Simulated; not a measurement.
## What other settings do to the phonons of BaF2 (Frankdicksonite, Fm-3m)

Wanted: the effect of changed and faulty phonon settings on BaF2 (Frankdicksonite, Fm-3m).

Main program and level: unnamed code; DFT LDA, scalar-relativistic, plane waves, PAW; PAW set soft_1.

## (1) Set-up

The structure is cubic, space group Fm-3m (No. 225). The conventional cell has a = 6.044 Å, b = 6.044 Å, c = 6.044 Å, α = 90.00°, β = 90.00°, γ = 90.00°. Nearest to Ba lie 8 F at 2.62 Å. F has 4 Ba at 2.62 Å nearest. Farther neighbours and most contacts between anions are not listed.

## (2) Modes at Γ

The cell comes from relaxations at this level that are not shown. The zone centre comes first: it holds the modes that light can see, as far as symmetry allows. The response to a homogeneous field gives the Born charges and the dielectric tensor, and its change with displacement the Raman tensors.

input.yaml reads:

```yaml
crystal:
  lattice:
    - [0.0, 3.0219807682, 3.0219807682]
    - [3.0219807682, 0.0, 3.0219807682]
    - [3.0219807682, 3.0219807682, 0.0]
  atoms:
    - { symbol: Ba, position: [0.0, 0.0, 0.0] }
    - { symbol: F, position: [0.25, 0.25, 0.25] }
    - { symbol: F, position: [0.75, 0.75, 0.75] }
kpoints:
  mp_grid: { grid: [8, 8, 8] }
hamiltonian:
  xc: lda
  pseudopotentials: { kind: paw, paw: { folder: soft_1 }, xc_functional: pbe }
scf:
  occupations: { method: fixed }
output:
  eigenvalues: true
phonons:
  method: dfpt
  dielectric: true
  rigid_motions: translations
  raman: true
```

Command:

```bash
> dft run input.yaml --threads 4 --pin off --max-ram 10240MiB --backend cpu --events-out ev --progress --plain --runs-dir out
```

Numbers of over 12 decimals in the logs are rounded to 6 here.

What it wrote:

```text
Engine: dft, x86_64-unknown-linux-gnu
Pseudopotentials: kind: paw
Pseudopotential: Ba, paw, valence charge 10, recommended cutoff 420 eV (normal), soft_1/Ba.paw
Pseudopotential: F, paw, valence charge 7, recommended cutoff 420 eV (normal), soft_1/F.paw
Functional definition: SPW92
  exchange = slater_x
  correlation = pw_c
Crystal: 3 atoms, lattice volume = 55.196 Å³
Basis set: ecut = 420 eV, 1067 PW (Γ), exchange–correlation on 60×60×60 points (8 copies of the dense FFT grid, shifted against one another)
Bands: 16, of which v1, the nominal top of the filled ones, is band 12 counted from 1 (11 counted from 0)
Symmetry: 48 space group operations
k-points: 95 of 512 (irreducible under 4 space group operations, time reversal used)
Non-local potential: Ba, projectors of the file, l = 0: 3, l = 1: 2, l = 2: 2, l = 3: 2
Non-local potential: F, projectors of the file, l = 0: 2, l = 1: 2, l = 2: 1
PAW form: soft (Blöchl's): semilocal exchange-correlation on the pseudo side does not see the compensation charge
PAW frozen core: Ba, regenerated for the run's functional, and the local potential with it (the file was generated under x = pbe(κ = 0.804, μ = 0.219515), c = pbe(β = 0.066725))
PAW frozen core: F, regenerated for the run's functional, and the local potential with it (the file was generated under x = pbe(κ = 0.804, μ = 0.219515), c = pbe(β = 0.066725))
PAW one-centre angular grid: Ba, 194 points (default); XC on 64 Gauss nodes
PAW one-centre angular grid: F, 110 points (default); XC on 64 Gauss nodes
Initial density: superposition of atomic densities (chi_scale 0.1, normalization cell, long waves kept (reshape's long-wave potential 0.00 eV rms))
Initial wavefunctions: pseudopotential atomic-orbital guess
Functional: x = slater, c = lda
SCF iter   1: F=—  HF=-7376.894035 eV  |F-HF|=—  |Δ(HF+E_count)|=         —  Δρ=1.62e-1  dr2=1.26e1  ethr=3.10e-3  ⟨swp⟩=5.3  Hψ=8393  notcnv=0  defer=114
preconditioner: auto → none  [insulator: Δε(μ)=4.558 eV  Ē_g=13.872 eV  n_scr=14 (ndim 8)  ℏωp=23.4 eV  f_vac=0.000  ε∞_Penn≈3.9]
SCF iter   2: F=—  HF=-7375.163517 eV  |F-HF|=—  |Δ(HF+E_count)|=    1.73e0  Δρ=1.29e-1  dr2=5.76e0  ethr=3.10e-3  ⟨swp⟩=4.0  Hψ=5113  notcnv=0  defer=95
SCF iter   3: F=—  HF=-7373.491233 eV  |F-HF|=—  |Δ(HF+E_count)|=    1.67e0  Δρ=1.52e-2  dr2=1.43e-1  ethr=3.10e-3  ⟨swp⟩=2.9  Hψ=3163  notcnv=0  defer=135
SCF iter   4: F=—  HF=-7373.480107 eV  |F-HF|=—  |Δ(HF+E_count)|=   1.11e-2  Δρ=6.29e-3  dr2=1.73e-2  ethr=5.97e-4  ⟨swp⟩=2.1  Hψ=3157  notcnv=0  defer=155
SCF iter   5: F=—  HF=-7373.477770 eV  |F-HF|=—  |Δ(HF+E_count)|=   2.34e-3  Δρ=7.35e-4  dr2=1.77e-4  ethr=7.20e-5  ⟨swp⟩=2.4  Hψ=2336  notcnv=0  defer=181
SCF iter   6: F=—  HF=-7373.477777 eV  |F-HF|=—  |Δ(HF+E_count)|=   6.68e-6  Δρ=5.61e-5  dr2=1.10e-6  ethr=7.37e-7  ⟨swp⟩=2.2  Hψ=3149  notcnv=0  defer=181
SCF iter   7: F=—  HF=-7373.477776 eV  |F-HF|=—  |Δ(HF+E_count)|=   6.04e-7  Δρ=1.40e-5  dr2=9.10e-8  ethr=4.60e-9  ⟨swp⟩=2.2  Hψ=2404  notcnv=0  defer=46
SCF iter   8: F=-7373.477776 eV  HF=-7373.477776 eV  |F-HF|=5.00e-11  |Δ(HF+E_count)|=   2.18e-8  Δρ=4.43e-7  dr2=8.46e-11  ethr=1.00e-12  ⟨swp⟩=9.9  Hψ=13690  notcnv=0
SCF 1 converged in 8 iterations: F = -7373.477776 eV  dr2 = 8.46e-11
  greatest PAW one-centre occupation: 0.956 electrons in one spin orbital (limit 2), on the Ba atom at site 0 (counted from 0), in its partial waves of l = 0
DFPT response loops at Γ: preconditioner auto → none (the input reference at scf.mixing.eps_inf says where Resta's filter doesn't serve); β = 0.50; Broyden in place of MSR1
── the response to a field inside a basis, on 8×8×8 k-points: an SCF that follows is theirs, and a resumed run solves both again ──
Bands: 13, of which v1, the nominal top of the filled ones, is band 12 counted from 1 (11 counted from 0)
k-points: 60 of 512 (irreducible under 12 space group operations)
Initial density: handed on by an earlier stage of this run
Initial wavefunctions: pseudopotential atomic-orbital guess (no wavefunctions were taken with the density)
Eigensolver: Dense (60 Hₖ)
SCF iter   1: F=—  HF=-7373.477401 eV  |F-HF|=—  |Δ(HF+E_count)|=         —  Δρ=5.75e-4  dr2=3.07e-5  ethr=1.00e-1
preconditioner: auto → none  [insulator: Δε(μ)=6.876 eV  Ē_g=15.115 eV  n_scr=14 (ndim 8)  ℏωp=24.5 eV  f_vac=0.108  ε∞_Penn≈3.6]
SCF iter   2: F=—  HF=-7373.477389 eV  |F-HF|=—  |Δ(HF+E_count)|=   1.19e-5  Δρ=2.19e-4  dr2=1.23e-5  ethr=1.28e-7
SCF iter   3: F=—  HF=-7373.477387 eV  |F-HF|=—  |Δ(HF+E_count)|=   2.46e-6  Δρ=1.48e-4  dr2=3.16e-6  ethr=5.12e-8
SCF iter   4: F=—  HF=-7373.477385 eV  |F-HF|=—  |Δ(HF+E_count)|=   1.14e-6  Δρ=9.36e-6  dr2=1.60e-8  ethr=1.32e-8
SCF iter   5: F=—  HF=-7373.477385 eV  |F-HF|=—  |Δ(HF+E_count)|=  3.90e-10  Δρ=1.45e-6  dr2=4.07e-10  ethr=6.67e-11
SCF iter   6: F=-7373.477385 eV  HF=-7373.477385 eV  |F-HF|=9.09e-13  |Δ(HF+E_count)|=  4.09e-11  Δρ=3.84e-8  dr2=4.05e-13  ethr=1.70e-12
SCF 1 converged in 6 iterations: F = -7373.477385 eV  dr2 = 4.05e-13
DFPT response loops at Γ: mixed as the last ones told, above
DFPT response loops at Γ: mixed as the last ones told, above
DFPT response loops at Γ: mixed as the last ones told, above
SCF converged after 8 iterations
Free energy (F): -7373.477776 eV
Harris-Foulkes:  -7373.477776 eV  (|F-HF|=5.00e-11)
Internal energy: -7373.477776 eV  (E = F + TS)
E sigma→0 (E₀):  -7373.477776 eV
Fermi energy:    3.471493 eV
--- Per-component energies (eV) ---
  E_band       = -91.240444
  E_kinetic    = 555.046688
  E_local      = -1532.158058  (includes V_loc(G=0)·N_el)
  E_nonlocal   = 275.102283
  E_hartree    = 564.332021
  E_xc         = -349.227259
  E_vxc        = -326.299829  (∫ρ·V_xc dr)
  E_paw        = -5410.969553  (= ΣΔE_a)
  E_vpaw       = -191.597119  (= ΣTr[D̂ρ^β])
  E_aug_tail   = 0.001397  (compensation charges beyond the density's cutoff)
  E_ewald      = -1476.114318
  E_core_change = 0.509023  (= ΣΔE_core)
  E_smearing   = -0.000000  (= −TS)
  E_closure    = 0.000000  (closes the sum)
  Σ components = -7373.477776   (vs F -7373.477776, Δ=0.00e0)
--- Band table (eV; the first three rows and the last of 95) ---
  k-point 0: bands = [... 8 lower, 1.6760, 3.3046, 3.3046, 3.3046, 10.2350, 12.9160, 12.9160, 15.4888]
  k-point 1: bands = [... 8 lower, 1.8811, 3.1833, 3.2877, 3.2877, 10.6141, 12.8949, 12.8949, 15.2592]
  k-point 2: bands = [... 8 lower, 2.3672, 2.9441, 3.2631, 3.2631, 11.4581, 12.8759, 12.8759, 14.6845]
  k-point 94: bands = [... 8 lower, 3.0386, 3.0796, 3.0796, 3.1319, 10.9076, 13.5855, 13.7771, 13.7771]
--- Phonons (Γ-DFPT): 2 representative perturbations + reference, on 95 of 512 k-points (Σ response iterations 7) ---
  k mesh reduced under 4 symmetry operations, with k and −k counted as one. Each operation leaves every solved perturbation unchanged. A smaller set is not considered because the run solves the response to a homogeneous field
  ASR residual: 5.004e-4 → 0.000e0 eV/Å²; symmetrization residual: 1.250e-6 eV/Å²
  ASR residual per site (eV/Å²): 5.00e-4 3.74e-4 3.74e-4
  Γ frequencies (cm⁻¹): 0.00 0.00 0.00 200.02 200.02 200.02 255.45 255.45 255.45
  ε∞ (high-frequency dielectric tensor):
        2.468846    -0.000000    -0.000000
        0.000000     2.468846     0.000000
       -0.000000    -0.000000     2.468846
  ε⁰ (static dielectric tensor: ions relaxed, cell fixed):
        7.685395     0.000000     0.000000
        0.000000     7.685395    -0.000000
        0.000000    -0.000000     7.685395
  ε⁰ − ε∞ (ionic part):
        5.216549     0.000000     0.000000
        0.000000     5.216549    -0.000000
        0.000000    -0.000000     5.216549
  softest optical mode at Γ: 200.02 cm⁻¹; the repairs (sum rule, projections) moved no ω² at Γ by more than (2.35 cm⁻¹)²
  Born effective charges Z* (e; rows j = field, columns β = displacement):
    site 0:
         2.63965   -0.00000    0.00000
         0.00000    2.63965    0.00000
         0.00000   -0.00000    2.63965
    site 1:
        -1.31982    0.00000   -0.00000
        -0.00000   -1.31982   -0.00000
         0.00000    0.00000   -1.31982
    site 2:
        -1.31982    0.00000   -0.00000
        -0.00000   -1.31982   -0.00000
         0.00000    0.00000   -1.31982
  Z* charge neutrality: 2.947e-5 e pre-enforcement
  k-mesh period / interband length: 34.2 Å / 0.95 Å = 35.93 at k = (0.0000, 0.0000, 0.0000), direct gap 6.930 eV — 14 or more, which is no proof of convergence
  Raman tensors (in the event stream and the table raman_tensors.tsv): an entry may err by 3.8e-3 Å², one of the second-order susceptibility by 8.5e-21 pm/V (basis, points and sum rule); their sum over the sites missed zero by 2.220e-16 Å² ahead of its enforcement
  optical modes at Γ without the LO–TO term, one row a degenerate level:
      ω (cm⁻¹)  modes    IR ((D/Å)²/amu)  static Raman (Å⁴/amu)  depolarisation
        200.02      3            16.2037                 0.0000               —
        255.45      3             0.0000                 7.2815           0.750
  optical modes at Γ + LO–TO along q̂ = [1.0000, 0.0000, 0.0000]:
      ω (cm⁻¹)  modes    IR ((D/Å)²/amu)  static Raman (Å⁴/amu)  depolarisation
        200.02      2            10.8025                 0.0000               —
        255.45      3             0.0000                 7.2815           0.750
        352.91      1             5.4012                 0.0000               —
  optical modes at Γ + LO–TO along q̂ = [0.0000, 1.0000, 0.0000]:
      ω (cm⁻¹)  modes    IR ((D/Å)²/amu)  static Raman (Å⁴/amu)  depolarisation
        200.02      2            10.8025                 0.0000               —
        255.45      3             0.0000                 7.2815           0.750
        352.91      1             5.4012                 0.0000               —
  optical modes at Γ + LO–TO along q̂ = [0.0000, 0.0000, 1.0000]:
      ω (cm⁻¹)  modes    IR ((D/Å)²/amu)  static Raman (Å⁴/amu)  depolarisation
        200.02      2            10.8025                 0.0000               —
        255.45      3             0.0000                 7.2815           0.750
        352.91      1             5.4012                 0.0000               —
```

Elapsed: 56 s, on 4 threads of Intel Xeon Platinum 8488C (Sapphire Rapids), shared host; peak memory 1 GiB; 3.5 min of CPU time.

Numbers from this step:

| Item | Value |
| --- | --- |
| gap on the k-mesh | 6.763 eV |
| volume per atom | 18.40 Å³ |
| sum-rule residual before enforcement | 5.00e-4 eV/Å² |
| miss of the charge sum rule | 2.95e-5 e |
| point group | m-3m |
| highest optical mode at the zone centre (no LO-TO term) | 255.4 cm⁻¹ |
| lowest optical zone-centre mode | 200.0 cm⁻¹ |
| mean high-frequency dielectric constant | 2.469 |
| largest Born charge (third of the trace) | 2.640 e |
| mean static dielectric constant | 7.685 |
| top of the zone-centre spectrum with the field | 352.9 cm⁻¹ |

Without the LO-TO term. Patterns of degenerate modes are one choice out of their space. The modes at Γ (shares of kinetic energy by element, %):

| mode | frequency (cm⁻¹) | symmetry | Ba % | F % |
| --- | --- | --- | --- | --- |
| 1 | 0.0 | acoustic | 78 | 22 |
| 2 | 0.0 | acoustic | 78 | 22 |
| 3 | 0.0 | acoustic | 78 | 22 |
| 4 | 200.0 | T1u | 22 | 78 |
| 5 | 200.0 | T1u | 22 | 78 |
| 6 | 200.0 | T1u | 22 | 78 |
| 7 | 255.4 | T2g | 0 | 100 |
| 8 | 255.4 | T2g | 0 | 100 |
| 9 | 255.4 | T2g | 0 | 100 |

Displacements in mode 4 (200.0 cm⁻¹), the largest set to 1:
```
Ba1 -0.28  0.11  0.05
F2   1.00 -0.41 -0.17
F3   1.00 -0.41 -0.17
```

Displacements in mode 8 (255.4 cm⁻¹), the largest set to 1:
```
Ba1  0.00  0.00  0.00
F2   0.00 -0.32 -1.00
F3   0.00  0.32  1.00
```

Before it was imposed, the acoustic sum rule was missed by 5.0e-4 eV/Å² and the charge sum rule by 2.9e-5 e. Small misses are needed for a sound result but don't prove that mesh and cutoff are converged. The lowest optical mode is real, 200 cm⁻¹.

## (3) Response at finite wavevector

Stability and thermal properties need the whole zone. Linear response on a 4×4×4 q mesh gives force constants as far as a supercell of that size would, and the tensors from the zone-centre run are typed in so that the long-range dipole term is interpolated apart.

input.yaml, the sections that differ from step 2:

```yaml
phonons:
  method: dfpt
  qmesh: [4, 4, 4]
  temperatures: { t_max: 1000, t_step: 50 }
  qpath:
    path:
      - [[0.0, 0.0, 0.0], [0.5, 0.0, 0.5], [0.625, 0.25, 0.625]]
      - [[0.375, 0.375, 0.75], [0.0, 0.0, 0.0], [0.5, 0.5, 0.5], [0.5, 0.25, 0.75], [0.5, 0.0, 0.5]]
    npoints: 10
  non_analytic_term:
    high_frequency_dielectric_tensor: [[2.4688, 0.0, 0.0], [0.0, 2.4688, 0.0], [0.0, 0.0, 2.4688]]
    born_effective_charges:
      - { species: Ba, tensor: [[2.6396, 0.0, 0.0], [0.0, 2.6396, 0.0], [0.0, 0.0, 2.6396]] }
      - { species: F, tensor: [[-1.3198, 0.0, 0.0], [0.0, -1.3198, 0.0], [0.0, 0.0, -1.3198]] }
      - { species: F, tensor: [[-1.3198, 0.0, 0.0], [0.0, -1.3198, 0.0], [0.0, 0.0, -1.3198]] }
    source: "zone-centre run at this cell"
# crystal, kpoints, hamiltonian, scf, output: as in step 2
```

What it wrote:

```text
Warning: phonons: the dynamical matrix that this run interpolates holds no multipole term above the dipole-dipole one, and a site of this crystal is no centre of inversion, so its interpolated transverse optical and acoustic branches and sound speeds can stay off near Gamma, and the density of states and the thermodynamics with them. What a run solves at a wave vector of phonons.qpoints, Gamma apart, where the deck admits one, is free of this, and under fd what a larger phonons.supercell samples
[...]
Crystal: 3 atoms, lattice volume = 55.196 Å³
Basis set: ecut = 420 eV, 1067 PW (Γ), exchange–correlation on 60×60×60 points (8 copies of the dense FFT grid, shifted against one another)
Bands: 16, of which v1, the nominal top of the filled ones, is band 12 counted from 1 (11 counted from 0)
Symmetry: 48 space group operations
k-points: 29 of 512
[...]
SCF iter   1: F=—  HF=-7376.894011 eV  |F-HF|=—  |Δ(HF+E_count)|=         —  Δρ=1.62e-1  dr2=1.26e1  ethr=3.10e-3  ⟨swp⟩=5.2  Hψ=2540  notcnv=0  defer=36
[...]
SCF iter  10: F=-7373.477776 eV  HF=-7373.477776 eV  |F-HF|=9.09e-13  |Δ(HF+E_count)|=  8.19e-12  Δρ=1.45e-8  dr2=1.11e-13  ethr=1.00e-12  ⟨swp⟩=5.0  Hψ=1804  notcnv=0
SCF 1 converged in 10 iterations: F = -7373.477776 eV  dr2 = 1.11e-13
[...]
NSCF: frozen V_eff on 29 k-points
[...]
DFPT response loops at q = (0, 0, 0) (fractional): preconditioner auto → none (the input reference at scf.mixing.eps_inf says where Resta's filter doesn't serve); β = 0.50; Broyden in place of MSR1
[...]
SCF converged after 10 iterations
Free energy (F): -7373.477776 eV
[...]
Internal energy: -7373.477776 eV  (E = F + TS)
E sigma→0 (E₀):  -7373.477776 eV
Fermi energy:    3.471493 eV
[...]
--- Band table (eV; the first three rows and the last of 29) ---
  k-point 0: bands = [... 8 lower, 1.6760, 3.3046, 3.3046, 3.3046, 10.2350, 12.9160, 12.9160, 15.4888]
  k-point 1: bands = [... 8 lower, 1.8811, 3.1833, 3.2877, 3.2877, 10.6141, 12.8949, 12.8949, 15.2592]
  k-point 2: bands = [... 8 lower, 2.3672, 2.9441, 3.2631, 3.2631, 11.4581, 12.8759, 12.8759, 14.6845]
  k-point 28: bands = [... 8 lower, 3.0386, 3.0796, 3.0796, 3.1319, 10.9076, 13.5855, 13.7771, 13.7771]
--- Phonons (Γ-DFPT): 2 representative perturbations + reference (Σ response iterations 6) ---
  ASR residual: 1.140e-5 → 0.000e0 eV/Å²; symmetrization residual: 2.062e-6 eV/Å²
  ASR residual per site (eV/Å²): 8.37e-7 1.14e-5 1.14e-5
  Γ frequencies (cm⁻¹): 0.00 0.00 0.00 200.02 200.02 200.02 255.45 255.45 255.45
--- Phonons (arbitrary-q DFPT): 8 irreducible q on the 4×4×4 mesh ---
  q = [0.0000, 0.0000, 0.0000] (star 1, of the zone-centre solve; hermiticity 9.42e-7, symmetrization 2.19e-13): -0.00 -0.00 0.00 200.02 200.02 200.02 255.45 255.45 255.45
  q = [0.0000, 0.0000, 0.2500] (star 8, 2 solved perturbations on 288 of 512 k-point pairs; hermiticity 2.12e-7, symmetrization 8.63e-14): 48.15 48.15 104.18 205.48 205.48 240.42 246.53 246.53 332.52
[...]
q = [0.0000, 0.2500, 0.2500] (star 6, 4 solved perturbations in 528 linear systems a pass and spin channel, the states on 164 of 512 k-point pairs; hermiticity 4.06e-7, symmetrization 5.20e-14): 62.59 62.59 113.43 197.54 197.54 218.21 249.40 249.40 342.62
[...]
sum rule: each row above includes the acoustic sum rule's correction from the zone centre's row sums; it moved no ω² by more than (0.40 cm⁻¹)²
  mesh force constants: q→R imaginary residual 2.04e-18; ASR residual 1.140e-5 → 0.000e0 eV/Å²; symmetrization residual 5.329e-15 eV/Å²
  interpolated dispersion: 63 rows × 9 modes
  density of states and harmonic sums: on the 20×20×20 q-mesh, interpolated from the force constants of a 4×4×4 supercell (with the dipole–dipole term of supplied tensors)
  largest difference from the sums on the solved wave vectors: F 1.24e-2 eV, S 1.64e-5 and C_V 3.99e-6 eV/K
  zero-point energy: 0.106495 eV/cell   skipped modes (ω ≤ 0): 3   left out of the sums: 4.17e-5 of the cell's modes: C_V's classical limit lies that fraction below 3 k_B per atom; for a crystal, a wire or a layer, F and S can be off by more, and a phonons.interpolated_qmesh denser along its periods is the remedy for the sampling
```

The job ended after 71 s (4 threads; peak memory 1.3 GiB).

Numbers from this step:

```
sum-rule residual before enforcement                       : 1.14e-5 eV/Å²
lowest frequency on the path                               : 0 cm⁻¹
highest frequency on the path or at a solved wavevector    : 352.9 cm⁻¹
mean frequency                                             : 190.9 cm⁻¹
Debye temperature (second moment)                          : 382 K
logarithmic mean frequency                                 : 172 cm⁻¹
lowest mode on the q mesh (acoustic modes at Γ apart)      : 48.15 cm⁻¹
zero-point energy per atom                                 : 35.5 meV
heat capacity at 300 K                                     : 23.06 J/(mol atoms K)
vibrational entropy at 300 K                               : 30.72 J/(mol atoms K)
edges of the widest gap between branches, on path and mesh : 255.4, 301.6 cm⁻¹
```

Frequencies (cm⁻¹) solved at each irreducible wavevector; negative means imaginary. Frequencies by wavevector, by row:

| q in reciprocal lattice units | star | mode 1 | mode 2 | mode 3 | mode 4 | mode 5 | mode 6 | mode 7 | mode 8 | mode 9 |
| --- | --- | --- | --- | --- | --- | --- | --- | --- | --- | --- |
| 0 0 0 | 1 | 0 | 0 | 0 | 200 | 200 | 200 | 255.4 | 255.4 | 255.4 |
| 0 0 0.25 | 8 | 48.1 | 48.1 | 104.2 | 205.5 | 205.5 | 240.4 | 246.5 | 246.5 | 332.5 |
| 0 0 -0.5 | 4 | 67.6 | 67.6 | 157.2 | 214.1 | 214.1 | 229.8 | 234.4 | 234.4 | 301.6 |
| 0 0.25 0.25 | 6 | 62.6 | 62.6 | 113.4 | 197.5 | 197.5 | 218.2 | 249.4 | 249.4 | 342.6 |
| 0 0.25 -0.5 | 24 | 82.6 | 104.2 | 147.4 | 188.4 | 201.4 | 204.1 | 238.2 | 246.6 | 318.9 |
| 0 0.25 -0.25 | 12 | 71.5 | 99.2 | 134.7 | 192.9 | 210.8 | 221.4 | 226.5 | 253.2 | 317 |
| 0 -0.5 -0.5 | 3 | 96.3 | 96.3 | 163.9 | 164.8 | 195.4 | 195.4 | 240.2 | 240.2 | 329.3 |
| 0.25 -0.5 -0.25 | 6 | 102.4 | 133.5 | 133.5 | 169.6 | 190.6 | 219.8 | 219.8 | 255.1 | 315.5 |

Symmetry leaves 8 wavevectors to solve. The lowest mode among them, the acoustic zeros apart, lies at q = (0, 0, 0.25) and is real, 48.1 cm⁻¹.

(Continued in part 2 of 3.)

[Logs are printed without paths, hosts, clocks, repeated set-up lines and the standing remarks that a program may print on its own settings, such as how far it seeks lower states.]

[Hosts, paths, dates, database ids (printed as entryN), source tags and the programs' standing remarks are cut or masked in the printed files.]
